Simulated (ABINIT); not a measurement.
An input for ABINIT 10.8.3 (GaP (P6_3mc)):

```
acell 3*1.0 Angstrom
rprim 
  3.841718884622 -0.000000000005 0.000000000000
  -1.920859442307 3.327026148284 0.000000000000
  0.000000000000 0.000000000000 6.332932730000
ntypat 2
znucl 31 15
natom 4
typat 1 1 2 2
xred 
  0.666666666667 0.333333333333 0.500054490000
  0.333333333333 0.666666666667 0.000054490000
  0.666666666667 0.333333333333 0.873945510000
  0.333333333333 0.666666666667 0.373945510000
pp_dirpath "pseudos"
pseudos "Ga.upf, P.upf"
ecut 45
ngkpt 3 3 2
nshiftk 1
shiftk 0 0 0
kptopt 1
chksymbreak 0
istwfk *1
occopt 1
irdwfk 1
optdriver 4
nband 138
gwcalctyp 1
ecutsigx 45
symsigma 1
nkptgw 1
kptgw 
  0.0000000000 0.0000000000 0.0000000000
bdgw 
  25 28
ecuteps 5.6
irdscr 1
nomegasi 12
omegasimax 25 eV
indata_prefix "in"
outdata_prefix "out"
tmpdata_prefix "tmp"
```

```sh
OMP_NUM_THREADS=1 mpirun -n 8 abinit run.abi > log
```

**Question.** Estimate wall time and host memory on 8 MPI ranks of Intel Xeon Platinum 8488C (Sapphire Rapids), shared host.

It took 34 s; on shared hardware allow 17 s to 68 s. Peak host memory was 1.8 GiB.

[Paths, hosts, dates, memory and timing lines, banners, echoed tables and standing remarks are left out of the program output.]

[Logs are printed without paths, hosts, clocks, repeated set-up lines and the standing remarks that a program may print on its own settings, such as how far it seeks lower states.]

[Runs of the session that timed out or met a known fault of the program may be left out.]

[Hosts, paths, dates, database ids (printed as entryN), source tags and the programs' standing remarks are cut or masked in the printed files.]

[G0W0 gaps are taken among the corrected bands and points alone; a level outside them can change the order at an edge.]

[Where the unnamed code stands beside ABINIT at settings called matched, ABINIT's density can come from a denser mesh and the files from another edition; pairs whose starting gaps differed by over 0.03 eV were left out, so agreement reads better than it is.]
